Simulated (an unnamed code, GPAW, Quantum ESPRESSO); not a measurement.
# Bands by layer and vacuum level of bilayer T-TaS2, part 5 of 9

Aim: the bands that angle-resolved photoemission would see on bilayer T-TaS2, and the vacuum level. The plain 1×1 cell leaves out the charge-density wave that the real sheet forms.

unnamed code, Quantum ESPRESSO 7.5 and GPAW 26.7.0; DFT, PBEsol, plane-wave PAW, default files, scalar-relativistic (the session's first sound run).

So far, work function, upper face (eV): step 3 (relaxation, PBEsol) 5.15; step 4 (layer-resolved bands, DOS and potential, PBEsol) 5.15; step 5 (with spin–orbit coupling, PBEsol spin-orbit) 5.15; step 7 (Quantum ESPRESSO: planar potential) 5.14.

## (8) Projected DOS and spectra

Level of this step: DFT, PBEsol, plane waves, ultrasoft GBRV pseudopotentials, scalar-relativistic (Quantum ESPRESSO).

projwfc.x splits the states by atom and shell, which the spectra need, since each shell has its own cross section.

The input, projwfc.in:

```
&projwfc
  prefix = 'pes'
  outdir = './tmp'
  filpdos = 'pes'
  ngauss = 0
  degauss = 0.01102
  DeltaE = 0.05
  Emin = -27.33
  Emax = 14.67
/
```

Command:

```
$ OMP_NUM_THREADS=1 mpirun -n 8 projwfc.x -in projwfc.in > projwfc.out
```

The program printed:

```text
[banner, memory and clock lines left out]
Program PROJWFC v.7.5 starts

          URL

     ./tmp/pes.save/

     IMPORTANT: XC functional enforced from input :
     Exchange-correlation= PBESOL
                           (   1   4  10   8   0   0   0)
     Any further DFT definition will be discarded
     Please, verify this is what you really want

     negative rho (up, down):  1.901E-01 0.000E+00

     Gaussian broadening (read from input): ngauss,degauss=   0    0.011020

     Calling projwave ....
     one sub-group per band group will be used

     linear algebra parallelized on   4 procs

  Problem Sizes
  natomwfc =           42
  nx       =           21
  nbnd     =           33
  nkstot   =           19
  npwx     =          870
  nkb      =          122

     Atomic states used for projection
     (read from pseudopotential files):

     state #   1: atom   1 (S  ), wfc  1 (l=0 m= 1)
     state #   2: atom   1 (S  ), wfc  2 (l=1 m= 1)
     state #   3: atom   1 (S  ), wfc  2 (l=1 m= 2)
     state #   4: atom   1 (S  ), wfc  2 (l=1 m= 3)
     state #   5: atom   2 (Ta ), wfc  1 (l=0 m= 1)
     state #   6: atom   2 (Ta ), wfc  2 (l=1 m= 1)
     state #   7: atom   2 (Ta ), wfc  2 (l=1 m= 2)
     state #   8: atom   2 (Ta ), wfc  2 (l=1 m= 3)
     state #   9: atom   2 (Ta ), wfc  3 (l=2 m= 1)
     state #  10: atom   2 (Ta ), wfc  3 (l=2 m= 2)
     state #  11: atom   2 (Ta ), wfc  3 (l=2 m= 3)
     state #  12: atom   2 (Ta ), wfc  3 (l=2 m= 4)
     state #  13: atom   2 (Ta ), wfc  3 (l=2 m= 5)
     state #  14: atom   2 (Ta ), wfc  4 (l=0 m= 1)
     state #  15: atom   2 (Ta ), wfc  5 (l=1 m= 1)
     state #  16: atom   2 (Ta ), wfc  5 (l=1 m= 2)
     state #  17: atom   2 (Ta ), wfc  5 (l=1 m= 3)
     state #  18: atom   3 (S  ), wfc  1 (l=0 m= 1)
     state #  19: atom   3 (S  ), wfc  2 (l=1 m= 1)
     state #  20: atom   3 (S  ), wfc  2 (l=1 m= 2)
     state #  21: atom   3 (S  ), wfc  2 (l=1 m= 3)
     state #  22: atom   4 (S  ), wfc  1 (l=0 m= 1)
     state #  23: atom   4 (S  ), wfc  2 (l=1 m= 1)
     state #  24: atom   4 (S  ), wfc  2 (l=1 m= 2)
     state #  25: atom   4 (S  ), wfc  2 (l=1 m= 3)
     state #  26: atom   5 (Ta ), wfc  1 (l=0 m= 1)
     state #  27: atom   5 (Ta ), wfc  2 (l=1 m= 1)
     state #  28: atom   5 (Ta ), wfc  2 (l=1 m= 2)
     state #  29: atom   5 (Ta ), wfc  2 (l=1 m= 3)
     state #  30: atom   5 (Ta ), wfc  3 (l=2 m= 1)
     state #  31: atom   5 (Ta ), wfc  3 (l=2 m= 2)
     state #  32: atom   5 (Ta ), wfc  3 (l=2 m= 3)
     state #  33: atom   5 (Ta ), wfc  3 (l=2 m= 4)
     state #  34: atom   5 (Ta ), wfc  3 (l=2 m= 5)
     state #  35: atom   5 (Ta ), wfc  4 (l=0 m= 1)
     state #  36: atom   5 (Ta ), wfc  5 (l=1 m= 1)
     state #  37: atom   5 (Ta ), wfc  5 (l=1 m= 2)
     state #  38: atom   5 (Ta ), wfc  5 (l=1 m= 3)
     state #  39: atom   6 (S  ), wfc  1 (l=0 m= 1)
     state #  40: atom   6 (S  ), wfc  2 (l=1 m= 1)
     state #  41: atom   6 (S  ), wfc  2 (l=1 m= 2)
     state #  42: atom   6 (S  ), wfc  2 (l=1 m= 3)

 k =   0.0000000000  0.0000000000  0.0000000000
==== e(   1) =   -65.96961 eV ====
     psi = 0.485*[#   5]+0.485*[#  26]+0.004*[#  19]+0.004*[#  23]+0.004*[#   2]
          +0.004*[#  40]+0.003*[#  14]+0.003*[#  35]+0.002*[#   9]+0.002*[#  30]

    |psi|^2 = 1.000
==== e(   2) =   -65.96961 eV ====
     psi = 0.486*[#   5]+0.486*[#  26]+0.004*[#   2]+0.004*[#  14]+0.004*[#  35]
          +0.004*[#  40]+0.003*[#  19]+0.003*[#  23]+0.002*[#   9]+0.002*[#  30]

    |psi|^2 = 1.000
==== e(   3) =   -32.45003 eV ====
     psi = 0.488*[#   6]+0.488*[#  27]+0.004*[#  15]+0.004*[#  36]+0.002*[#  18]
          +0.002*[#  22]+0.002*[#   1]+0.002*[#  39]+0.002*[#   2]+0.002*[#  19]
          +0.002*[#  23]+0.002*[#  40]
    |psi|^2 = 1.000
==== e(   4) =   -32.44991 eV ====
     psi = 0.488*[#   6]+0.488*[#  27]+0.005*[#  15]+0.005*[#  36]+0.002*[#   1]
          +0.002*[#  18]+0.002*[#  22]+0.002*[#  39]+0.002*[#   2]+0.002*[#  40]
          +0.002*[#  19]+0.002*[#  23]
    |psi|^2 = 1.000
==== e(   5) =   -32.37303 eV ====
     psi = 0.244*[#   7]+0.244*[#   8]+0.244*[#  28]+0.244*[#  29]+0.005*[#  16]
          +0.005*[#  17]+0.005*[#  37]+0.005*[#  38]
    |psi|^2 = 1.000
==== e(   6) =   -32.37303 eV ====
     psi = 0.244*[#   7]+0.244*[#   8]+0.244*[#  28]+0.244*[#  29]+0.005*[#  16]
          +0.005*[#  17]+0.005*[#  37]+0.005*[#  38]
    |psi|^2 = 1.000
==== e(   7) =   -32.37286 eV ====
     psi = 0.244*[#   7]+0.244*[#   8]+0.244*[#  28]+0.244*[#  29]+0.005*[#  16]
          +0.005*[#  17]+0.005*[#  37]+0.005*[#  38]
    |psi|^2 = 1.000
==== e(   8) =   -32.37286 eV ====
     psi = 0.244*[#   7]+0.244*[#   8]+0.244*[#  28]+0.244*[#  29]+0.005*[#  16]
          +0.005*[#  17]+0.005*[#  37]+0.005*[#  38]
    |psi|^2 = 1.000
==== e(   9) =   -12.35144 eV ====
     psi = 0.204*[#  14]+0.204*[#  35]+0.170*[#  18]+0.170*[#  22]+0.106*[#   1]
          +0.106*[#  39]+0.009*[#  15]+0.009*[#  36]+0.006*[#   5]+0.006*[#  26]
          +0.004*[#   2]+0.004*[#  40]
    |psi|^2 = 0.999
==== e(  10) =   -12.10977 eV ====
     psi = 0.199*[#  14]+0.199*[#  35]+0.149*[#   1]+0.149*[#  39]+0.125*[#  18]
          +0.125*[#  22]+0.010*[#  19]+0.010*[#  23]+0.007*[#   5]+0.007*[#  26]
          +0.005*[#   2]+0.005*[#  40]+0.004*[#  15]+0.004*[#  36]
    |psi|^2 = 0.999
==== e(  11) =   -10.85277 eV ====
     psi = 0.201*[#  15]+0.201*[#  36]+0.183*[#   1]+0.183*[#  39]+0.100*[#  18]
          +0.100*[#  22]+0.009*[#   6]+0.009*[#  27]+0.005*[#  14]+0.005*[#  35]
          +0.001*[#   2]+0.001*[#  40]
    |psi|^2 = 0.999
==== e(  12) =   -10.49272 eV ====
     psi = 0.178*[#  18]+0.178*[#  22]+0.171*[#  15]+0.171*[#  36]+0.137*[#   1]
          +0.137*[#  39]+0.009*[#   6]+0.009*[#  27]+0.002*[#  19]+0.002*[#  23]
          +0.001*[#  14]+0.001*[#  35]
    |psi|^2 = 0.999
==== e(  13) =    -4.23320 eV ====
     psi = 0.198*[#  19]+0.198*[#  23]+0.139*[#   9]+0.139*[#  30]+0.089*[#   2]
          +0.089*[#  40]+0.031*[#   1]+0.031*[#  39]+0.021*[#  14]+0.021*[#  35]
          +0.010*[#  18]+0.010*[#  22]+0.007*[#   5]+0.007*[#  26]
    |psi|^2 = 0.993
==== e(  14) =    -3.39124 eV ====
     psi = 0.172*[#   9]+0.172*[#  30]+0.159*[#   2]+0.159*[#  40]+0.071*[#  19]
          +0.071*[#  23]+0.041*[#  18]+0.041*[#  22]+0.023*[#   1]+0.023*[#  39]
          +0.021*[#  14]+0.021*[#  35]+0.007*[#   5]+0.007*[#  26]+0.002*[#  15]
          +0.002*[#  36]
    |psi|^2 = 0.991
==== e(  15) =    -1.04922 eV ====
     psi = 0.107*[#  12]+0.107*[#  13]+0.107*[#  33]+0.107*[#  34]+0.059*[#  20]
          +0.059*[#  21]+0.059*[#  24]+0.059*[#  25]+0.051*[#   3]+0.051*[#   4]
          +0.051*[#  41]+0.051*[#  42]+0.031*[#  10]+0.031*[#  11]+0.031*[#  31]
[...]
+0.003*[#  37]+0.003*[#  38]
[...]
+0.003*[#  37]+0.003*[#  38]
[...]
+0.003*[#  37]+0.003*[#  38]
[...]
+0.003*[#  37]+0.003*[#  38]
[...]
+0.002*[#  25]
[...]
+0.002*[#  25]
[...]
+0.002*[#  42]
[...]
+0.002*[#  42]
[...]
+0.005*[#   1]+0.005*[#  39]+0.004*[#  15]+0.004*[#  36]
[...]
+0.048*[#  34]
[...]
+0.048*[#  34]
[...]
+0.051*[#  34]
[...]
k =   0.0000000000  0.0962250449  0.0000000000
[...]
+0.001*[#   9]+0.001*[#  30]+0.001*[#  14]+0.001*[#  35]
[...]
+0.001*[#   9]+0.001*[#  30]+0.001*[#  14]+0.001*[#  35]
[...]
+0.002*[#   2]+0.002*[#  40]
[...]
+0.002*[#  19]+0.002*[#  23]
[...]
+0.005*[#  17]+0.005*[#  37]+0.005*[#  38]
[...]
+0.005*[#  17]+0.005*[#  37]+0.005*[#  38]
[...]
+0.003*[#  40]
[...]
+0.005*[#  40]+0.004*[#  15]+0.004*[#  36]
[...]
+0.001*[#  40]
[...]
+0.001*[#  35]
[...]
+0.001*[#  36]
[...]
+0.009*[#  15]+0.009*[#  36]+0.003*[#   9]+0.003*[#  30]
[...]
+0.002*[#  11]+0.002*[#  31]+0.002*[#  32]
[...]
+0.002*[#  37]+0.002*[#  38]
[...]
+0.001*[#  14]+0.001*[#  35]
[...]
+0.004*[#  36]+0.001*[#  14]+0.001*[#  35]
[...]
+0.014*[#  18]+0.014*[#  22]+0.002*[#  19]+0.002*[#  23]
[...]
k =   0.0000000000  0.1924500897  0.0000000000
[...]
+0.004*[#  35]+0.002*[#   6]+0.002*[#  27]
[...]
+0.005*[#  17]+0.005*[#  37]+0.005*[#  38]
[...]
+0.005*[#  17]+0.005*[#  37]+0.005*[#  38]
[...]
+0.001*[#   3]+0.001*[#   4]+0.001*[#  41]+0.001*[#  42]
[...]
+0.001*[#  41]+0.001*[#  42]
[...]
+0.001*[#  16]+0.001*[#  17]+0.001*[#  37]+0.001*[#  38]
[...]
+0.003*[#  34]+0.002*[#  19]+0.002*[#  23]
[...]
+0.001*[#  11]+0.001*[#  31]+0.001*[#  32]
[...]
+0.001*[#   1]+0.001*[#  14]+0.001*[#  35]+0.001*[#  39]
[...]
+0.002*[#   1]+0.002*[#  39]+0.001*[#  14]+0.001*[#  35]
[...]
+0.012*[#  22]+0.010*[#   1]+0.010*[#  39]
[...]
+0.005*[#  40]+0.004*[#  19]+0.004*[#  23]
[...]
+0.001*[#  16]+0.001*[#  17]+0.001*[#  37]+0.001*[#  38]
[...]
+0.003*[#   1]+0.003*[#  39]+0.002*[#  15]+0.002*[#  36]
[...]
+0.002*[#  37]+0.002*[#  38]
[...]
+0.002*[#  37]+0.002*[#  38]+0.001*[#  14]+0.001*[#  35]
[...]
k =   0.0000000000  0.2886751346  0.0000000000
[...]
+0.001*[#  24]+0.001*[#  25]+0.001*[#  41]+0.001*[#  42]
[...]
k =   0.0000000000  0.3849001795  0.0000000000
[...]
k =   0.0000000000  0.4811252243  0.0000000000
[...]
k =   0.0000000000 -0.5773502692  0.0000000000
[...]
+0.002*[#  31]+0.002*[#  32]+0.001*[#   6]+0.001*[#  27]
[...]
+0.002*[#  18]+0.002*[#  22]
[...]
k =   0.0833333333  0.1443375673  0.0000000000
[...]
[... cut ...]
0.006*[#  18]+0.006*[#  22]+0.001*[#   1]
[...]
+0.004*[#   1]+0.004*[#  39]
[...]
+0.002*[#  15]+0.002*[#  36]
[...]
+0.001*[#   2]+0.001*[#  40]
[...]
+0.002*[#   5]+0.002*[#  26]+0.001*[#  15]+0.001*[#  36]
[...]
+0.011*[#  36]
[...]
k =   0.1666666667  0.3849001795  0.0000000000
[...]
+0.001*[#  42]
[...]
+0.001*[#  42]
[...]
+0.001*[#  18]+0.001*[#  22]+0.001*[#  39]
[...]
+0.001*[#  18]+0.001*[#  22]+0.001*[#  39]
[...]
+0.001*[#  12]+0.001*[#  13]+0.001*[#  33]+0.001*[#  34]
[...]
+0.001*[#  12]+0.001*[#  13]+0.001*[#  33]+0.001*[#  34]
[...]
+0.001*[#   9]+0.001*[#  30]
[...]
+0.001*[#   3]+0.001*[#   4]+0.001*[#  41]+0.001*[#  42]
[...]
+0.001*[#  28]+0.001*[#  29]
[...]
+0.001*[#   8]+0.001*[#  28]+0.001*[#  29]
[...]
+0.001*[#  26]
[...]
+0.002*[#  26]
[...]
+0.001*[#  40]
[...]
+0.001*[#  28]+0.001*[#  29]+0.001*[#  36]
[...]
+0.002*[#   9]+0.002*[#  30]+0.001*[#  18]+0.001*[#  22]
[...]
+0.005*[#  15]+0.005*[#  36]
[...]
+0.001*[#   8]+0.001*[#  28]+0.001*[#  29]
[...]
+0.003*[#   1]+0.003*[#  39]
[...]
+0.001*[#  38]
[...]
|psi|^2 = 0.991
==== e(  25) =     2.86216 eV ====
     psi = 0.089*[#   9]+0.089*[#  30]+0.081*[#  12]+0.081*[#  13]+0.081*[#  33]
[...]
+0.002*[#  36]
    |psi|^2 = 0.967
==== e(  26) =     3.07995 eV ====
     psi = 0.147*[#   9]+0.147*[#  30]+0.066*[#  12]+0.066*[#  13]+0.066*[#  33]
[...]
+0.016*[#  24]+0.016*[#  25]+0.001*[#  18]+0.001*[#  22]
    |psi|^2 = 0.978
==== e(  27) =     3.68761 eV ====
     psi = 0.108*[#  12]+0.108*[#  13]+0.108*[#  33]+0.108*[#  34]+0.077*[#   9]
[...]
|psi|^2 = 0.965
==== e(  28) =     4.06965 eV ====
     psi = 0.101*[#  12]+0.101*[#  13]+0.101*[#  33]+0.101*[#  34]+0.043*[#   9]
[...]
|psi|^2 = 0.976
==== e(  29) =     5.70868 eV ====
     psi = 0.133*[#  12]+0.133*[#  13]+0.133*[#  33]+0.133*[#  34]+0.112*[#   9]
[...]
+0.002*[#  23]+0.002*[#   2]+0.002*[#  40]
    |psi|^2 = 0.946
==== e(  30) =     5.81507 eV ====
     psi = 0.138*[#   9]+0.138*[#  30]+0.129*[#  12]+0.129*[#  13]+0.129*[#  33]
[...]
+0.002*[#  17]+0.002*[#  37]+0.002*[#  38]
    |psi|^2 = 0.978
==== e(  31) =     5.92738 eV ====
     psi = 0.121*[#  10]+0.121*[#  11]+0.121*[#  31]+0.121*[#  32]+0.036*[#   9]
[...]
+0.012*[#  40]+0.011*[#  18]+0.011*[#  22]+0.010*[#   1]+0.010*[#  39]
          +0.009*[#  16]+0.009*[#  17]+0.009*[#  37]+0.009*[#  38]+0.005*[#  12]
          +0.005*[#  13]+0.005*[#  33]+0.005*[#  34]+0.003*[#  19]+0.003*[#  23]
          +0.003*[#  14]+0.003*[#  35]+0.001*[#   5]+0.001*[#  26]
    |psi|^2 = 0.902
==== e(  32) =     6.50540 eV ====
     psi = 0.118*[#  10]+0.118*[#  11]+0.118*[#  31]+0.118*[#  32]+0.042*[#  20]
          +0.042*[#  21]+0.042*[#  24]+0.042*[#  25]+0.023*[#   3]+0.023*[#   4]
          +0.023*[#  41]+0.023*[#  42]+0.013*[#   1]+0.013*[#  39]+0.012*[#  19]
          +0.012*[#  23]+0.011*[#   9]+0.011*[#  30]+0.008*[#   2]+0.008*[#  40]
          +0.008*[#  14]+0.008*[#  35]+0.005*[#  16]+0.005*[#  17]+0.005*[#  37]
          +0.005*[#  38]+0.004*[#  12]+0.004*[#  13]+0.004*[#  33]+0.004*[#  34]
          +0.00
```

This step gave:

```yaml
share_of_occupied_states_in_no_projected_shell: 0.0073 of the occupied states in the window
dos_at_the_fermi_level: 2.702 states/eV/cell
```

This run's widths, added to any smearing of the DOS itself: Gaussian 0.6 eV, Lorentzian 0.2 eV plus 0.03 an eV of depth. The intensity by binding energy, zero at the Fermi level; values in % of the maximum within 13 eV:

```
binding energy (eV)  21.2 eV  40.8 eV  1486.7 eV  5950 eV  8047.8 eV
               -1.0     1.75     1.96       1.57     1.23       1.09
               -0.5     4.95     6.19       4.54     3.68       3.23
                0.0     23.3     30.8       21.6     17.9       15.6
                0.5     35.5     45.4       32.4     26.4       23.0
                1.0     29.0     33.4       25.1     19.5       17.0
                1.5     34.1     28.1       24.7     16.4       14.2
                2.0     47.7     32.2       32.2     19.4       17.0
                2.5     61.0     42.6       43.0     26.9       23.9
                3.0     66.6     54.1       50.7     34.5       30.7
                3.5     92.8     90.6       76.0     55.8       49.4
                4.0     93.3     93.1       77.4     57.4       50.9
                4.5     72.4     70.2       59.7     44.4       39.6
                5.0     67.4     62.5       54.7     40.7       36.7
                5.5     59.8     55.4       49.6     37.8       34.6
                6.0     43.5     41.4       37.5     29.6       27.5
                6.5     29.2     28.2       25.5     20.6       19.3
                7.0     14.7     14.4       13.0     10.6       9.99
                7.5     5.13     5.23       4.90     4.02       3.79
                8.0     2.38     2.64       2.67     2.24       2.13
                8.5     1.52     1.91       2.11     1.83       1.75
                9.0     1.10     1.63       1.98     1.77       1.72
                9.5    0.848     1.58       2.09     1.94       1.90
               10.0    0.677     1.70       2.45     2.34       2.31
               10.5    0.556     2.06       3.21     3.12       3.10
               11.0    0.467     2.90       4.77     4.71       4.70
               11.5        -     5.05       8.70     8.67       8.68
               12.0        -     12.7       22.6     22.6       22.6
               12.5        -     35.8       63.2     63.2       63.3
               13.0        -     58.2       99.7     99.7       99.7
               13.5        -     43.8       76.2     77.2       77.6
               14.0        -     20.0       38.0     39.8       40.6
               14.5        -    10.00       20.9     22.7       23.6
               15.0        -     5.23       11.2     12.2       12.8
               15.5        -     2.65       5.28     5.66       5.85
               16.0        -     1.59       2.97     3.11       3.18
               16.5        -     1.11       2.00     2.06       2.09
```

Spectra as before, but with a recipe of its own (widths, and in some runs the light), which changes peak heights and what is resolved: Gaussian 0.6 eV, Lorentzian 0.2 eV plus 0.03 times the binding energy, linear light, analyser at 0°, emission 45° from the normal, Fermi edge at 77 K; some photon energies differ too.

[end of part 5 of 9]

[Logs are printed without paths, hosts, clocks, repeated set-up lines and the standing remarks that a program may print on its own settings, such as how far it seeks lower states.]

[Hosts, paths, dates, database ids (printed as entryN), source tags and the programs' standing remarks are cut or masked in the printed files.]

[Maps of the electrostatic potential energy from the unnamed code leave out the sawtooth potential of an applied field or a dipole correction, so their vacuum need not be flat; work functions include it.]
